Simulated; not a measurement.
**Ga2O3: what the settings do to the optical spectrum**

How far do the settings move the optical read-outs of Ga2O3?

Main program and level: unnamed code; DFT, PBE, plane-wave PAW, default files, scalar-relativistic, independent-particle optical response without local fields.

**1. Starting point**

It takes space group C2/m (No. 12, monoclinic). Conventional cell: a = 12.214 Å, b = 3.037 Å, c = 5.798 Å, α = 90.00°, β = 103.83°, γ = 90.00°. Nearest to Ga lie 6 O at 1.94 to 2.07 Å. Nearest to Ga lie 4 O at 1.83 to 1.86 Å. O has 3 Ga at 1.83 to 1.94 Å nearest. O has 4 Ga at 1.86 to 2.07 Å nearest. Nearest to O lie 3 Ga at 1.83 to 1.94 Å. Farther neighbours and most contacts between anions are not listed.

Coordinates:

```cif
data_structure
_symmetry_space_group_name_H-M 'C2/m'
_symmetry_Int_Tables_number 12
_cell_length_a 12.2140
_cell_length_b 3.0371
_cell_length_c 5.7981
_cell_angle_alpha 90.000
_cell_angle_beta 103.830
_cell_angle_gamma 90.000
_cell_volume 208.85
loop_
_atom_site_label
_atom_site_type_symbol
_atom_site_symmetry_multiplicity
_atom_site_Wyckoff_symbol
_atom_site_fract_x
_atom_site_fract_y
_atom_site_fract_z
_atom_site_occupancy
Ga1 Ga 4 i 0.34134 0.00000 0.68598 1
Ga2 Ga 4 i 0.40950 0.50000 0.20540 1
O1 O 4 i 0.00410 0.50000 0.74340 1
O2 O 4 i 0.32670 0.50000 0.43680 1
O3 O 4 i 0.33550 0.50000 0.89020 1
```

**2. Spectrum**

The spectrum is a sum over vertical transitions between filled and empty bands at the fixed density, so many empty bands are needed.

input.yaml reads:

```yaml
crystal:
  lattice:
    - [6.107, -1.51855, 0.0]
    - [6.107, 1.51855, 0.0]
    - [-1.3859888959, 0.0, 5.630008738]
  atoms:
    - { symbol: Ga, position: [0.34134, 0.34134, 0.68598] }
    - { symbol: Ga, position: [0.65866, 0.65866, 0.31402] }
    - { symbol: Ga, position: [0.9095, 0.9095, 0.2054] }
    - { symbol: Ga, position: [0.0905, 0.0905, 0.7946] }
    - { symbol: O, position: [0.5041, 0.5041, 0.7434] }
    - { symbol: O, position: [0.4959, 0.4959, 0.2566] }
    - { symbol: O, position: [0.8267, 0.8267, 0.4368] }
    - { symbol: O, position: [0.1733, 0.1733, 0.5632] }
    - { symbol: O, position: [0.8355, 0.8355, 0.8902] }
    - { symbol: O, position: [0.1645, 0.1645, 0.1098] }
kpoints:
  mp_grid: { grid: [8, 8, 4] }
scf:
  occupations: { method: fixed }
hamiltonian:
  xc: pbe
  pseudopotentials: { kind: paw }
output:
  optics:
    e_range: [0, 12]
    de: 0.05
    sigma: 0.1
    nscf_kmesh: { grid: [8, 8, 6] }
    bands: { spectra_wanted_up_to: 12 }
```

Command:

```bash
$ dft run input.yaml --threads 4 --pin off --max-ram 8192MiB --backend cpu --events-out ev --progress --plain --runs-dir out
```

Numbers of over 12 decimals in the logs are rounded to 6 here.

The program printed:

```text
[...]
Crystal: 10 atoms, lattice volume = 104.423 Å³
Basis set: ecut = 420 eV, 2037 PW (Γ), FFT grids on a1−a2, a2, a3
Bands: 54, of which v1, the nominal top of the filled ones, is band 44 counted from 1 (43 counted from 0)
[...]
Space group: C2/m (ITA 12), of the structure as read, at distance tolerance 4.7e-5 Å
k-points: 78 of 256
[...]
preconditioner: auto → Resta (q_TF=auto, 2.652 Å⁻¹)  ε∞=4.7  [insulator: Δε(μ)=2.437 eV  Ē_g=17.838 eV  n_scr=34 (ndim 8)  ℏωp=34.1 eV  f_vac=0.014  ε∞_Penn≈4.7]
[...]
SCF 1 converged in 11 iterations: F = -18539.972368 eV  dr2 = 5.28e-12
[...]
SCF converged after 11 iterations
Free energy (F): -18539.972368 eV
[...]
Fermi energy:    8.221538 eV
[...]
(head of the table of spectra)
# eps_inf(xx yy zz) = 4.086627 4.167835 4.162992
# eps_inf_bands = all
# eps_inf_summed_bands(xx yy zz) = 3.888958 3.967574 3.962587
# eps_inf_completed(xx yy zz) = 4.086627 4.167835 4.162992
# k_sum = mesh_cells
# eps2_relative_error = 0.0011
# eps_inf_relative_error = 0.0048
# f_sum_n_eff(xx yy zz) = 30.259198 30.346777 30.169424 of n_electrons = 88.000000
# f_sum_n_eff_momentum_only(xx yy zz) = 29.242563 29.240345 29.162401
# n_bands = 75
# n_bands_set_by = photon_energy
# valid_up_to_ev = 21.611336
# evaluated_top_ev = 43.900000
# all_electron_strengths = true
# band_completion = completed
# lanczos_steps = 7
# wanted_up_to_ev = 12.000000
# change_inside_cells = 0.0004 (estimated)
```

Run time: 2.9 min. Hardware: 4 threads of Arm Neoverse V1, shared host; peak memory 3.9 GiB.

Numbers from this step:

| Item | Value |
| --- | --- |
| electronic dielectric constant ε∞, mean over x, y and z (by symmetry where fewer were run) | 4.139 |
| absorption onset, first axis (α over 10⁴ cm⁻¹, or the direct gap if that lies higher) | 2.684 eV |
| main peak of Im epsilon, first axis | 9.535 eV |
| photocurrent from vertical transitions in a film 500 nm thick on a perfect mirror (two passes), AM1.5G, no front reflection, all carriers collected | 3.917 mA/cm² |
| least direct gap on the mesh | 2.455 eV |
| bands summed | 75 |
| spectra valid up to | 21.61 eV |
| program's estimate of the k-sum error in Im epsilon | 0.11 % |
| electrons in the f-sum | 30.26 |

Table of Im ε by photon energy; read off at these points:

```csv
photon energy (eV),E ∥ x,E ∥ y,E ∥ z
2.250,4.2e-5,0,3.2e-4
2.500,0.0300,3.1e-4,0.222
2.750,0.302,0.00451,0.588
3.000,0.713,0.0381,0.734
3.250,0.875,0.204,0.809
3.500,0.960,0.571,0.854
3.750,1.01,0.862,0.883
4.000,1.09,1.04,0.970
4.250,1.18,1.18,1.05
4.500,1.24,1.28,1.16
4.750,1.32,1.38,1.33
5.000,1.37,1.48,1.40
5.250,1.44,1.57,1.43
5.500,1.56,1.67,1.52
5.750,1.66,1.75,1.56
6.000,1.72,1.93,1.68
6.250,2.04,2.20,2.10
6.500,2.25,2.18,2.33
6.750,2.45,1.98,2.76
7.000,2.77,2.20,3.42
7.250,2.98,2.62,4.62
7.350,2.98,2.66,5.17
7.500,2.89,2.70,4.77
7.750,2.77,3.05,3.82
8.000,2.76,2.97,3.02
8.250,3.18,3.08,2.85
8.500,3.37,4.10,3.32
8.750,3.66,4.65,3.10
9.000,3.90,4.12,3.19
9.250,3.76,4.96,3.99
9.450,3.85,5.50,4.63
9.500,3.89,5.40,4.53
9.550,3.91,5.30,4.36
9.750,3.53,5.04,3.65
10.000,3.56,5.08,3.66
10.250,3.60,5.83,3.48
10.450,3.68,6.48,3.20
10.500,3.59,6.38,3.16
10.750,3.63,4.82,2.93
11.000,3.30,3.70,2.85
11.250,3.09,3.25,3.04
11.500,2.92,3.28,2.74
11.750,2.94,3.52,2.91
12.000,3.01,3.74,2.86
```

The Im ε (E ∥ x) has its highest peak at 9.55 eV. 

**3. Functional r2SCAN**

r2SCAN is a meta-GGA; through the kinetic-energy density it tends to open gaps somewhat over a GGA.

This step: DFT, r2SCAN, plane-wave PAW, default files, scalar-relativistic, independent-particle optical response without local fields.

Changes to input.yaml since step 2:

```diff
@@ -21,3 +21,3 @@
 hamiltonian:
-  xc: pbe
+  xc: r2scan
   pseudopotentials: { kind: paw }
```

The program printed:

```text
[...]
Crystal: 10 atoms, lattice volume = 104.423 Å³
Basis set: ecut = 500 eV, 2661 PW (Γ), FFT grids on a1−a2, a2, a3, exchange–correlation on 96×192×180 points (64 copies of the dense FFT grid, shifted against one another)
Bands: 54, of which v1, the nominal top of the filled ones, is band 44 counted from 1 (43 counted from 0)
[...]
k-points: 78 of 256
[...]
SCF 1 converged in 13 iterations: F = -18577.838629 eV  dr2 = 1.38e-12
[...]
SCF converged after 13 iterations
Free energy (F): -18577.838629 eV
[...]
Fermi energy:    7.765383 eV
[...]
(head of the table of spectra)
# eps_inf(xx yy zz) = 3.680372 3.773344 3.739094
# eps_inf_bands = all
# eps_inf_summed_bands(xx yy zz) = 3.481138 3.571097 3.536503
# eps_inf_completed(xx yy zz) = 3.680372 3.773344 3.739094
# k_sum = mesh_cells
# eps2_relative_error = 0.0013
# eps_inf_relative_error = 0.0047
# f_sum_n_eff(xx yy zz) = 30.859005 30.928081 30.714999 of n_electrons = 88.000000
# f_sum_n_eff_momentum_only(xx yy zz) = 27.512700 27.497728 27.397793
# n_bands = 74
# n_bands_set_by = photon_energy
# valid_up_to_ev = 22.043829
# evaluated_top_ev = 44.900000
# all_electron_strengths = true
# band_completion = completed
# lanczos_steps = 8
# wanted_up_to_ev = 12.000000
# change_inside_cells = 0.0004 (estimated)
```

Run time: 4.9 min. Hardware: 4 threads; peak memory 4.7 GiB; 19 min of CPU time.

Numbers from this step:

* electronic dielectric constant ε∞, mean over x, y and z (by symmetry where fewer were run): 3.731
* absorption onset, first axis (α over 10⁴ cm⁻¹, or the direct gap if that lies higher): 3.329 eV
* main peak of Im epsilon, first axis: 10.34 eV
* photocurrent from vertical transitions in a film 500 nm thick on a perfect mirror (two passes), AM1.5G, no front reflection, all carriers collected: 0.7011 mA/cm²
* least direct gap on the mesh: 3.115 eV
* bands summed: 74
* spectra valid up to: 22.04 eV
* program's estimate of the k-sum error in Im epsilon: 0.13 %
* electrons in the f-sum: 30.86

The runs together, line E ∥ x. The Im ε, E ∥ x by photon energy; read off at these points:

```csv
photon energy (eV),base run,functional r2SCAN
2.250,4.2e-5,0
2.500,0.0300,0
2.750,0.302,0
3.000,0.713,0.00106
3.250,0.875,0.0548
3.500,0.960,0.432
3.750,1.01,0.657
4.000,1.09,0.772
4.250,1.18,0.838
4.500,1.24,0.887
4.750,1.32,0.986
5.000,1.37,1.05
5.250,1.44,1.12
5.500,1.56,1.19
5.750,1.66,1.23
6.000,1.72,1.31
6.250,2.04,1.42
6.500,2.25,1.49
6.750,2.45,1.56
7.000,2.77,1.86
7.250,2.98,1.97
7.500,2.89,2.16
7.750,2.77,2.41
8.000,2.76,2.70
8.250,3.18,2.65
8.500,3.37,2.57
8.750,3.66,2.57
9.000,3.90,2.89
9.250,3.76,3.13
9.500,3.89,3.39
9.550,3.91,3.45
9.750,3.53,3.58
10.000,3.56,3.59
10.250,3.60,3.54
10.350,3.77,3.62
10.500,3.59,3.25
10.750,3.63,3.22
11.000,3.30,3.12
11.250,3.09,3.38
11.500,2.92,3.49
11.750,2.94,3.00
12.000,3.01,2.93
```

ε∞ goes from 4.14 to 3.73, the least direct gap goes from 2.46 to 3.12 eV, the onset goes from 2.68 to 3.33 eV and the main peak goes from 9.53 to 10.3 eV, at 1.7 times the base run's time.

**4. Functional LDA**

The cell stays as it is, so only the potential changes with the functional.

This step: DFT, LDA, plane-wave PAW, default files, scalar-relativistic, independent-particle optical response without local fields.

Changes to input.yaml since step 3:

```diff
@@ -21,3 +21,3 @@
 hamiltonian:
-  xc: r2scan
+  xc: lda
   pseudopotentials: { kind: paw }
```

The program printed:

```text
[...]
Crystal: 10 atoms, lattice volume = 104.423 Å³
Basis set: ecut = 420 eV, 2037 PW (Γ), FFT grids on a1−a2, a2, a3
Bands: 54, of which v1, the nominal top of the filled ones, is band 44 counted from 1 (43 counted from 0)
[...]
k-points: 78 of 256
[...]
SCF 1 converged in 11 iterations: F = -18163.875322 eV  dr2 = 6.80e-12
[...]
SCF converged after 11 iterations
Free energy (F): -18163.875322 eV
[...]
Fermi energy:    7.833729 eV
[...]
(head of the table of spectra)
# eps_inf(xx yy zz) = 4.209141 4.287145 4.287615
# eps_inf_bands = all
# eps_inf_summed_bands(xx yy zz) = 4.011193 4.086637 4.086882
# eps_inf_completed(xx yy zz) = 4.209141 4.287145 4.287615
# k_sum = mesh_cells
# eps2_relative_error = 0.0013
# eps_inf_relative_error = 0.0048
# f_sum_n_eff(xx yy zz) = 30.386657 30.475531 30.299790 of n_electrons = 88.000000
# f_sum_n_eff_momentum_only(xx yy zz) = 29.536820 29.532709 29.463648
# n_bands = 75
# n_bands_set_by = photon_energy
# valid_up_to_ev = 21.296702
# evaluated_top_ev = 43.250000
# all_electron_strengths = true
# band_completion = completed
# lanczos_steps = 7
# wanted_up_to_ev = 12.000000
# change_inside_cells = 0.0004 (estimated)
```

The job ended after 3 min (4 threads; peak memory 4 GiB).

Read-outs, printed or worked out from the files:

- electronic dielectric constant ε∞, mean over x, y and z (by symmetry where fewer were run): 4.261
- absorption onset, first axis (α over 10⁴ cm⁻¹, or the direct gap if that lies higher): 2.585 eV
- main peak of Im epsilon, first axis: 9.397 eV
- photocurrent from vertical transitions in a film 500 nm thick on a perfect mirror (two passes), AM1.5G, no front reflection, all carriers collected: 4.908 mA/cm²
- least direct gap on the mesh: 2.347 eV
- bands summed: 75
- spectra valid up to: 21.30 eV
- electrons in the f-sum: 30.39

The runs together, line E ∥ x. Im ε, E ∥ x against photon energy; read off at these points:

```csv
photon energy (eV),base run,functional LDA
2.000,0,0
2.250,4.2e-5,0.00233
2.500,0.0300,0.0734
2.750,0.302,0.552
3.000,0.713,0.821
3.250,0.875,0.949
3.500,0.960,1.01
3.750,1.01,1.06
4.000,1.09,1.16
4.250,1.18,1.24
4.500,1.24,1.30
4.750,1.32,1.38
5.000,1.37,1.42
5.250,1.44,1.53
5.500,1.56,1.65
5.750,1.66,1.73
6.000,1.72,1.94
6.250,2.04,2.33
6.500,2.25,2.45
6.750,2.45,2.73
7.000,2.77,3.08
7.250,2.98,3.04
7.500,2.89,2.88
7.750,2.77,2.86
8.000,2.76,3.16
8.250,3.18,3.42
8.500,3.37,3.65
8.750,3.66,3.99
9.000,3.90,3.95
9.250,3.76,4.02
9.400,3.84,4.08
9.500,3.89,3.92
9.550,3.91,3.79
9.750,3.53,3.66
10.000,3.56,3.70
10.250,3.60,3.92
10.500,3.59,3.70
10.750,3.63,3.48
11.000,3.30,3.23
11.250,3.09,2.95
11.500,2.92,3.09
11.750,2.94,3.08
12.000,3.01,3.31
```

ε∞ goes from 4.14 to 4.26, the least direct gap goes from 2.46 to 2.35 eV, the onset goes from 2.68 to 2.59 eV and the main peak goes from 9.53 to 9.40 eV, at about the same cost.

**5. Functional PBEsol**

Another local or semilocal functional on the same cell shows how much of the result is the choice of functional.

This step: DFT, PBEsol, plane-wave PAW, default files, scalar-relativistic, independent-particle optical response without local fields.

Changes to input.yaml since step 4:

```diff
@@ -21,3 +21,3 @@
 hamiltonian:
-  xc: lda
+  xc: pbesol
   pseudopotentials: { kind: paw }
```

The program printed:

```text
[...]
Crystal: 10 atoms, lattice volume = 104.423 Å³
Basis set: ecut = 420 eV, 2037 PW (Γ), FFT grids on a1−a2, a2, a3
Bands: 54, of which v1, the nominal top of the filled ones, is band 44 counted from 1 (43 counted from 0)
[...]
k-points: 78 of 256
[...]
SCF 1 converged in 12 iterations: F = -18341.816063 eV  dr2 = 7.94e-13
[...]
SCF converged after 12 iterations
Free energy (F): -18341.816063 eV
[...]
Fermi energy:    8.084237 eV
[...]
(head of the table of spectra)
# eps_inf(xx yy zz) = 4.184441 4.259182 4.260512
# eps_inf_bands = all
# eps_inf_summed_bands(xx yy zz) = 3.986635 4.058800 4.059935
# eps_inf_completed(xx yy zz) = 4.184441 4.259182 4.260512
# k_sum = mesh_cells
# eps2_relative_error = 0.0011
# eps_inf_relative_error = 0.0048
# f_sum_n_eff(xx yy zz) = 30.391304 30.485291 30.305480 of n_electrons = 88.000000
# f_sum_n_eff_momentum_only(xx yy zz) = 29.454860 29.452372 29.378136
# n_bands = 75
# n_bands_set_by = photon_energy
# valid_up_to_ev = 21.386632
# evaluated_top_ev = 43.600000
# all_electron_strengths = true
# band_completion = completed
# lanczos_steps = 7
# wanted_up_to_ev = 12.000000
# change_inside_cells = 0.0004 (estimated)
```

The job ended after 3 min (4 threads; peak memory 4 GiB; 12 min of CPU time).

Numbers from this step:

| Item | Value |
| --- | --- |
| electronic dielectric constant ε∞, mean over x, y and z (by symmetry where fewer were run) | 4.235 |
| absorption onset, first axis (α over 10⁴ cm⁻¹, or the direct gap if that lies higher) | 2.594 eV |
| main peak of Im epsilon, first axis | 9.484 eV |
| photocurrent from vertical transitions in a film 500 nm thick on a perfect mirror (two passes), AM1.5G, no front reflection, all carriers collected | 4.829 mA/cm² |
| least direct gap on the mesh | 2.355 eV |
| spectra valid up to | 21.39 eV |
| program's estimate of the k-sum error in Im epsilon | 0.11 % |

The runs together, line E ∥ x. Table of Im ε, E ∥ x by photon energy; read off at these points:

```csv
photon energy (eV),base run,functional PBEsol
2.0,0,0
2.5,0.0300,0.0686
3.0,0.713,0.811
3.5,0.960,1.01
4.0,1.09,1.16
4.5,1.24,1.30
5.0,1.37,1.42
5.5,1.56,1.63
6.0,1.72,1.85
6.5,2.25,2.37
7.0,2.77,3.01
7.5,2.89,2.93
8.0,2.76,2.99
8.5,3.37,3.53
9.0,3.90,3.97
9.5,3.89,4.03
10.0,3.56,3.48
10.5,3.59,3.59
11.0,3.30,3.26
11.5,2.92,3.06
12.0,3.01,3.24
```

ε∞ goes from 4.14 to 4.23, the least direct gap goes from 2.46 to 2.35 eV, the onset goes from 2.68 to 2.59 eV and the main peak goes from 9.53 to 9.48 eV, at about the same cost.

(Part 1 of 2 ends here.)

[Logs are printed without paths, hosts, clocks, repeated set-up lines and the standing remarks that a program may print on its own settings, such as how far it seeks lower states.]

[Hosts, paths, dates, database ids (printed as entryN), source tags and the programs' standing remarks are cut or masked in the printed files.]
